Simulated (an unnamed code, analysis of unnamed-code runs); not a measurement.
# A hop of O in Li5SbO5 (C2/m), charge +2

How high is the barrier when O changes place in Li5SbO5 (C2/m)? The case: V_O hop (2.8 Å), charge +2, in a cell of 88 host atoms with 1 O taken out.

Calculated with the unnamed code; plane-wave PAW DFT, PBEsol; nudged elastic band between two relaxed defect structures at fixed charge in a uniform background.

Most raw output is cut from this account.

### 1. Starting point

The cell holds 87 atoms: 40 Li, 8 Sb and 39 O. Cell: a = 10.478 Å, b = 10.478 Å, c = 11.601 Å, α = 107.4°, β = 107.4°, γ = 45.2°. It derives from Li5SbO5 (space group C2/m). Nearest the centre at fractional (0.497, 0.497, 0.377): O72 at 1.39 Å, Sb82 at 1.41 Å, Li67 at 1.49 Å, O62 at 2.46 Å, O40 at 2.46 Å, Li24 at 2.69 Å, Li46 at 2.69 Å, Li44 at 2.76 Å. The cell carries charge +2.

The cell's shortest repeat is 8.1 Å.

### 2. Relaxation of the start point, charge +2

The ends come first: from an unrelaxed start the top is counted from too high an energy, and the barrier comes out too low. Small random displacements break the symmetry of the ideal sites, so that the defect can distort if it gains by it. The charge of +2 is set by the electron count, and a uniform background keeps the cell neutral.

File qp2.start/input.yaml:

```yaml
crystal:
  lattice:
    - [9.67252122, -4.02857645, -0.00426987]
    - [9.67252122, 4.02857645, -0.00426987]
    - [-3.76185088, 0.0, 10.97365054]
  atoms:
    - { symbol: Li, position: [0.14416166, 0.14416166, 0.3285463] }
    - { symbol: Li, position: [0.0, 0.0, 0.25] }
    - { symbol: Li, position: [0.34427385, 0.34427385, 0.43001393] }
    - { symbol: Li, position: [0.15572615, 0.15572615, 0.06998607] }
    - { symbol: Li, position: [0.35583834, 0.35583834, 0.1714537] }
    - { symbol: Sb, position: [0.0, 0.0, 0.0] }
    - { symbol: O, position: [0.07251339, 0.07251339, 0.41288108] }
    - { symbol: O, position: [0.25, 0.25, 0.0] }
[... 75 atom lines left out ...]
    - { symbol: O, position: [0.75, 0.75, 0.5] }
    - { symbol: O, position: [0.92104472, 0.92104472, 0.84073075] }
    - { symbol: O, position: [0.57895528, 0.57895528, 0.65926925] }
    - { symbol: O, position: [0.92748661, 0.92748661, 0.58711892] }
total_charge: 2
basis:
  ecutwfc: 420
  xc_grid: 2
hamiltonian:
  xc: pbesol
kpoints:
  mp_grid: { grid: [1, 1, 1], shift: [0.25, 0.25, 0.25] }
scf:
  occupations: { method: fixed }
  max_iter: 100
output:
  forces: true
relax:
  f_tol: 0.02
  max_steps: 70
  random_displacement: { amplitude: 0.03, seed: 6878 }
```

The run is started by

```
> dft run input.yaml --threads 32 --pin off --max-ram 84787MiB --backend cuda --events-out ev --progress --plain --runs-dir out --max-vram 78GiB
```

Wall time 7.5 s (1 × NVIDIA GB200 with 32 threads of Arm Neoverse V2, shared host); peak memory 1.4 GiB.

The steps of the relaxation:

| step | energy less that of the first step (eV) | largest force component (eV/Å) |
| --- | --- | --- |
| 1 | 0.0000 | 4.3942 |
| 5 | -3.0629 | 0.2862 |
| 8 | -3.1360 | 0.0071 |

The atoms that moved most (Å, from the sites as typed, ahead of the random displacement, the mean shift of all atoms taken out):

| atom | dx | dy | dz | length |
| --- | --- | --- | --- | --- |
| O40 | -0.169 | -0.092 | -0.291 | 0.349 |
| O62 | -0.169 | 0.091 | -0.287 | 0.345 |
| Li67 | 0.294 | -0.002 | -0.113 | 0.315 |
| Li3 | -0.252 | 0.000 | 0.188 | 0.314 |
| Li5 | -0.075 | 0.000 | -0.304 | 0.313 |
| Li22 | -0.094 | 0.201 | -0.014 | 0.222 |
| Li44 | -0.094 | -0.200 | -0.014 | 0.222 |
| O18 | -0.010 | 0.000 | 0.198 | 0.198 |

Neighbours of O72 at the end:

| atom | distance (Å) |
| --- | --- |
| Li67 | 1.873 |
| Sb82 | 1.951 |
| Li46 | 2.095 |
| Li24 | 2.095 |
| Li66 | 2.129 |
| Li80 | 2.161 |
| O40 | 2.723 |
| O62 | 2.724 |

Numbers from this step:

```yaml
free_energy: -81336.2377 eV
r_m_s_move_of_the_farther_half_of_the_atoms: 0.06384 Å
largest_move_from_the_ideal_geometry_of_this_structure_a_common_shift_of_the_far_atoms_taken_out: 0.3666 Å
```

The relaxation gained 3.136 eV and ended with a largest force component of 0.0071 eV/Å.

### 3. Relaxation of the end point, charge +2

The end point is relaxed in the same cell and settings, so that the two energies compare. Atoms more than 3.2 Å from the middle of the hop start where the first relaxation left them, the nearer ones on or close to their ideal places, with small random displacements.

File qp2.end/input.yaml:

```yaml
crystal:
  lattice:
    - [9.67252122, -4.02857645, -0.00426987]
    - [9.67252122, 4.02857645, -0.00426987]
    - [-3.76185088, 0.0, 10.97365054]
  atoms:
    - { symbol: Li, position: [0.14022701, 0.14016812, 0.32173735] }
    - { symbol: Li, position: [-0.00098302, -0.00066325, 0.24394546] }
[... 2 atom lines left out ...]
    - { symbol: Li, position: [0.35583834, 0.35583834, 0.1714537] }
[... 16 atom lines left out ...]
    - { symbol: Li, position: [0.14416166, 0.64416166, 0.3285463] }
[... 1 atom line left out ...]
    - { symbol: Li, position: [0.34427385, 0.84427385, 0.43001393] }
[... 15 atom lines left out ...]
    - { symbol: O, position: [0.25, 0.75, 0.5] }
[... 3 atom lines left out ...]
    - { symbol: Li, position: [0.64416166, 0.14416166, 0.3285463] }
[... 1 atom line left out ...]
    - { symbol: Li, position: [0.84427385, 0.34427385, 0.43001393] }
[... 15 atom lines left out ...]
    - { symbol: O, position: [0.75, 0.25, 0.5] }
[... 3 atom lines left out ...]
    - { symbol: Li, position: [0.64416166, 0.64416166, 0.3285463] }
    - { symbol: Li, position: [0.5, 0.5, 0.25] }
[... 4 atom lines left out ...]
    - { symbol: O, position: [0.421248, 0.421248, 0.340848] }
[... 9 atom lines left out ...]
    - { symbol: Sb, position: [0.5, 0.5, 0.5] }
[... 3 atom lines left out ...]
    - { symbol: O, position: [0.57895528, 0.57895528, 0.65926925] }
    - { symbol: O, position: [0.9256177, 0.92533769, 0.58295923] }
total_charge: 2
basis:
  ecutwfc: 420
  xc_grid: 2
hamiltonian:
  xc: pbesol
kpoints:
  mp_grid: { grid: [1, 1, 1], shift: [0.25, 0.25, 0.25] }
scf:
  occupations: { method: fixed }
  max_iter: 100
output:
  forces: true
relax:
  f_tol: 0.02
  max_steps: 70
  random_displacement: { amplitude: 0.01, seed: 6878 }
```

Wall time 6.9 s (1 × NVIDIA GB200 with 32 threads); peak memory 1.4 GiB; 25 s of CPU time.

Relaxation path:

| step | energy less that of the first step (eV) | largest force component (eV/Å) |
| --- | --- | --- |
| 1 | 0.0000 | 3.9879 |
| 5 | -2.6582 | 0.1336 |
| 8 | -2.6739 | 0.0152 |

The atoms that moved most (Å, from the sites as typed, ahead of the random displacement):

| atom | dx | dy | dz | length |
| --- | --- | --- | --- | --- |
| Li66 | 0.335 | 0.000 | -0.143 | 0.364 |
| Li80 | 0.089 | 0.000 | 0.288 | 0.302 |
| O72 | 0.288 | 0.002 | -0.022 | 0.289 |
| O62 | 0.206 | 0.062 | -0.103 | 0.238 |
| O40 | 0.207 | -0.061 | -0.096 | 0.236 |
| Li46 | 0.048 | -0.193 | 0.023 | 0.201 |
| Li24 | 0.047 | 0.193 | 0.024 | 0.200 |
| Li67 | -0.062 | -0.002 | -0.187 | 0.197 |

Neighbours of O72 at the end:

| atom | distance (Å) |
| --- | --- |
| Li67 | 1.910 |
| Sb82 | 1.935 |
| Li5 | 2.140 |
| Li22 | 2.168 |
| Li44 | 2.172 |
| Li3 | 2.520 |
| O62 | 2.702 |
| O40 | 2.704 |

This step gave:

```
free energy                                                                                       : -81335.7651 eV
r.m.s. move of the farther half of the atoms                                                      : 0.05354 Å
largest move from the ideal geometry of this structure, a common shift of the far atoms taken out : 0.3759 Å
```

The relaxation gained 2.674 eV and ended with a largest force component of 0.015 eV/Å. The end lies 0.473 eV above the start.

### 4. Nudged elastic band, charge +2

5 movable images are laid between the ends on a pair-potential path, which keeps atoms from colliding in the first guess. Each image feels the true force across the path and a spring force along it. The highest image is set to climb to the top of the path.

This step: plane-wave PAW DFT, PBEsol; nudged elastic band between two relaxed defect structures at fixed charge in a uniform background.

File qp2.neb/input.yaml:

```yaml
crystal:
  lattice:
    - [9.67252122, -4.02857645, -0.00426987]
    - [9.67252122, 4.02857645, -0.00426987]
    - [-3.76185088, 0.0, 10.97365054]
  atoms:
    - { symbol: Li, position: [0.141019, 0.14086866, 0.32341831] }
    - { symbol: Li, position: [-0.00019102, 3.729e-05, 0.24562642] }
    - { symbol: Li, position: [0.33459077, 0.33455104, 0.44743454] }
    - { symbol: Li, position: [0.15561735, 0.15561684, 0.0715574] }
    - { symbol: Li, position: [0.34661242, 0.34651199, 0.14400979] }
    - { symbol: Sb, position: [0.00115498, 0.00099363, -0.00015759] }
    - { symbol: O, position: [0.06952358, 0.0693383, 0.41132894] }
    - { symbol: O, position: [0.25387942, 0.25376157, -0.00408481] }
    - { symbol: O, position: [0.07865635, 0.08003011, 0.15903573] }
    - { symbol: O, position: [0.43158344, 0.43104115, 0.09418822] }
    - { symbol: Li, position: [0.14826697, 0.14801113, 0.83649421] }
    - { symbol: Li, position: [0.00079618, 0.00024892, 0.75116598] }
    - { symbol: Li, position: [0.34501806, 0.34507359, 0.92729573] }
    - { symbol: Li, position: [0.15484759, 0.15469173, 0.56934931] }
    - { symbol: Li, position: [0.35140058, 0.35120956, 0.67608874] }
    - { symbol: Sb, position: [-0.00320739, -0.00352109, 0.49550682] }
    - { symbol: O, position: [0.07414448, 0.07354381, 0.91276446] }
    - { symbol: O, position: [0.25302747, 0.25289173, 0.51827383] }
    - { symbol: O, position: [0.42055185, 0.42198039, 0.84119635] }
    - { symbol: O, position: [0.07615313, 0.07585269, 0.65414549] }
    - { symbol: O, position: [0.4272959, 0.42735299, 0.5849278] }
    - { symbol: Li, position: [0.11412464, 0.66388082, 0.32749361] }
    - { symbol: Li, position: [0.00858924, 0.48904047, 0.25052987] }
    - { symbol: Li, position: [0.34019668, 0.84501057, 0.42411167] }
    - { symbol: Li, position: [0.15793133, 0.65935806, 0.07206325] }
    - { symbol: Li, position: [0.35411946, 0.85821638, 0.16927207] }
    - { symbol: Sb, position: [0.00185049, 0.50236476, 0.00259209] }
    - { symbol: O, position: [0.0820156, 0.55991547, 0.41291481] }
    - { symbol: O, position: [0.25246215, 0.75071533, 0.00274701] }
    - { symbol: O, position: [0.41086442, 0.92797886, 0.34170393] }
    - { symbol: O, position: [0.09296142, 0.5705803, 0.16338376] }
    - { symbol: O, position: [0.42505841, 0.93360838, 0.08851418] }
    - { symbol: Li, position: [0.14264453, 0.64804644, 0.83047943] }
    - { symbol: Li, position: [-0.00319645, 0.50715526, 0.75261777] }
    - { symbol: Li, position: [0.34537541, 0.84622004, 0.93193309] }
    - { symbol: Li, position: [0.15052614, 0.6546414, 0.56794526] }
    - { symbol: Li, position: [0.35725411, 0.86820531, 0.68232017] }
    - { symbol: Sb, position: [-0.00209407, 0.49808913, 0.50072421] }
    - { symbol: O, position: [0.07090892, 0.57787707, 0.91541011] }
    - { symbol: O, position: [0.2475074, 0.72460496, 0.47373886] }
    - { symbol: O, position: [0.42620803, 0.92044257, 0.84348932] }
    - { symbol: O, position: [0.0686473, 0.5866306, 0.65893892] }
    - { symbol: O, position: [0.43116216, 0.91881696, 0.5864256] }
    - { symbol: Li, position: [0.66386499, 0.11412139, 0.32749806] }
    - { symbol: Li, position: [0.48911471, 0.00830342, 0.25057402] }
    - { symbol: Li, position: [0.84517862, 0.34000961, 0.42415002] }
    - { symbol: Li, position: [0.65939429, 0.15768307, 0.07189021] }
    - { symbol: Li, position: [0.8586436, 0.35444625, 0.16978968] }
    - { symbol: Sb, position: [0.5025076, 0.00175267, 0.00263084] }
    - { symbol: O, position: [0.55999317, 0.08196737, 0.41293032] }
    - { symbol: O, position: [0.75001287, 0.2515468, 0.0002378] }
    - { symbol: O, position: [0.92816693, 0.4107389, 0.34178051] }
    - { symbol: O, position: [0.57071359, 0.09283203, 0.16339329] }
    - { symbol: O, position: [0.93371376, 0.4249322, 0.08844453] }
    - { symbol: Li, position: [0.64865992, 0.14293898, 0.83105458] }
    - { symbol: Li, position: [0.50736685, -0.00315784, 0.75267895] }
    - { symbol: Li, position: [0.84617835, 0.34510885, 0.93176846] }
    - { symbol: Li, position: [0.65481486, 0.15045257, 0.56794155] }
    - { symbol: Li, position: [0.86830073, 0.35698316, 0.68226076] }
    - { symbol: Sb, position: [0.49819267, -0.00215504, 0.50073666] }
    - { symbol: O, position: [0.57801698, 0.07081856, 0.91539142] }
    - { symbol: O, position: [0.72489154, 0.24737821, 0.47410015] }
    - { symbol: O, position: [0.92049897, 0.42604065, 0.843449] }
    - { symbol: O, position: [0.58679834, 0.06863813, 0.65899518] }
    - { symbol: O, position: [0.91886103, 0.43104066, 0.5864038] }
    - { symbol: Li, position: [0.65040403, 0.65035019, 0.32800713] }
    - { symbol: Li, position: [0.51340291, 0.5128819, 0.23993036] }
    - { symbol: Li, position: [0.83896049, 0.83883564, 0.43051745] }
    - { symbol: Li, position: [0.6583901, 0.65818972, 0.07311448] }
    - { symbol: Li, position: [0.85423117, 0.85411382, 0.16507947] }
    - { symbol: Sb, position: [0.50167777, 0.50158834, 0.00073021] }
    - { symbol: O, position: [0.56537251, 0.56517436, 0.40709933] }
    - { symbol: O, position: [0.75418275, 0.75405194, 0.01435589] }
    - { symbol: O, position: [0.91631642, 0.91628407, 0.33895094] }
    - { symbol: O, position: [0.58372938, 0.58217287, 0.15977064] }
    - { symbol: O, position: [0.92826259, 0.92850002, 0.0873086] }
    - { symbol: Li, position: [0.6466673, 0.64667059, 0.83585782] }
    - { symbol: Li, position: [0.49696333, 0.49749492, 0.75833722] }
    - { symbol: Li, position: [0.84704618, 0.84679798, 0.93097463] }
    - { symbol: Li, position: [0.65870415, 0.65867412, 0.57166721] }
    - { symbol: Li, position: [0.85806956, 0.85795829, 0.67715118] }
    - { symbol: Sb, position: [0.50705411, 0.50695268, 0.51642921] }
    - { symbol: O, position: [0.57328935, 0.57373636, 0.91339552] }
    - { symbol: O, position: [0.74499117, 0.74491172, 0.48266423] }
    - { symbol: O, position: [0.92354832, 0.92197615, 0.84061466] }
    - { symbol: O, position: [0.58336854, 0.58360322, 0.66753474] }
    - { symbol: O, position: [0.92640969, 0.92603824, 0.5846402] }
total_charge: 2
basis:
  ecutwfc: 420
  xc_grid: 2
hamiltonian:
  xc: pbesol
kpoints:
  mp_grid: { grid: [1, 1, 1], shift: [0.25, 0.25, 0.25] }
scf:
  occupations: { method: fixed }
  max_iter: 100
output:
  forces: true
neb:
  images: 5
  f_tol: 0.04
  climbing: true
  initial_path: idpp
  max_iterations: 45
  order_check: false
  final_atoms:
    - { symbol: Li, position: [0.1438488, 0.14365293, 0.32289881] }
    - { symbol: Li, position: [0.00065148, 0.00093337, 0.24823104] }
[... 7 atom lines left out ...]
    - { symbol: O, position: [0.42554883, 0.42481791, 0.08346556] }
[... 10 atom lines left out ...]
    - { symbol: O, position: [0.42526247, 0.42494945, 0.59326507] }
    - { symbol: Li, position: [0.14390133, 0.64836348, 0.32512328] }
[... 1 atom line left out ...]
    - { symbol: Li, position: [0.3248205, 0.87257327, 0.43352789] }
[... 15 atom lines left out ...]
    - { symbol: O, position: [0.26818548, 0.75286415, 0.49253436] }
[... 3 atom lines left out ...]
    - { symbol: Li, position: [0.64859575, 0.14370903, 0.32516761] }
[... 1 atom line left out ...]
    - { symbol: Li, position: [0.87276722, 0.32462642, 0.4334406] }
[... 15 atom lines left out ...]
    - { symbol: O, position: [0.75280522, 0.26797417, 0.49195729] }
[... 3 atom lines left out ...]
    - { symbol: Li, position: [0.6605677, 0.66041154, 0.31678312] }
    - { symbol: Li, position: [0.49538181, 0.49468954, 0.23421394] }
[... 4 atom lines left out ...]
    - { symbol: O, position: [0.43711513, 0.43751901, 0.34017647] }
[... 9 atom lines left out ...]
    - { symbol: Sb, position: [0.49572315, 0.49554874, 0.51087668] }
[... 4 atom lines left out ...]
    - { symbol: O, position: [0.9299698, 0.92998512, 0.58663126] }
```

Run time: 26 s. Hardware: 1 × NVIDIA GB200 with 32 threads; peak memory 2.1 GiB.

Images along the path:

| image | path (Å) | energy (eV) | O72: x, y, z (Å) |
| --- | --- | --- | --- |
| 0 | 0.000 | 0.0000 | 9.404, -0.001, 4.463 |
| 1 | 0.669 | 0.1422 | 9.245, 0.219, 4.354 |
| 2 | 1.338 | 0.4105 | 8.879, 0.499, 4.172 |
| 3 | 2.007 | 0.5206 | 8.392, 0.756, 3.994 |
| 4 | 2.675 | 0.5679 | 7.834, 0.598, 3.819 |
| 5 | 3.412 | 0.5006 | 7.396, 0.290, 3.721 |
| 6 | 4.148 | 0.4727 | 7.180, 0.002, 3.729 |

Read from the output:

```
free energy      : -81335.6698 eV
barrier forward  : 0.5679 eV
barrier backward : 0.09526 eV
end less start   : 0.4727 eV
hop length       : 2.341 Å
```

Track of the atom that was set to move:

| image | x (Å) | y (Å) | z (Å) | nearest neighbour | distance (Å) |
| --- | --- | --- | --- | --- | --- |
| 0 | 9.404 | -0.001 | 4.463 | Li | 1.873 |
| 1 | 9.245 | 0.219 | 4.354 | Li | 1.824 |
| 2 | 8.879 | 0.499 | 4.172 | Li | 1.76 |
| 3 | 8.392 | 0.756 | 3.994 | Li | 1.776 |
| 4 | 7.834 | 0.598 | 3.819 | Li | 1.788 |
| 5 | 7.396 | 0.29 | 3.721 | Li | 1.853 |
| 6 | 7.18 | 0.002 | 3.729 | Li | 1.91 |

The band met its tolerance of 0.04 eV/Å after 17 iterations, with image 4 on top (the start counts as 0). O72, which moves farthest between the ends, has 4 Li at 1.87 to 2.13 Å and 1 Sb at 1.95 Å nearest at the start and 2 Li at 1.79 to 2.02 Å and 1 Sb at 1.90 Å at the top.

[end of part 1 of 2]

[Logs are printed without paths, hosts, clocks, repeated set-up lines and the standing remarks that a program may print on its own settings, such as how far it seeks lower states.]

[Hosts, paths, dates, database ids (printed as entryN), source tags and the programs' standing remarks are cut or masked in the printed files.]
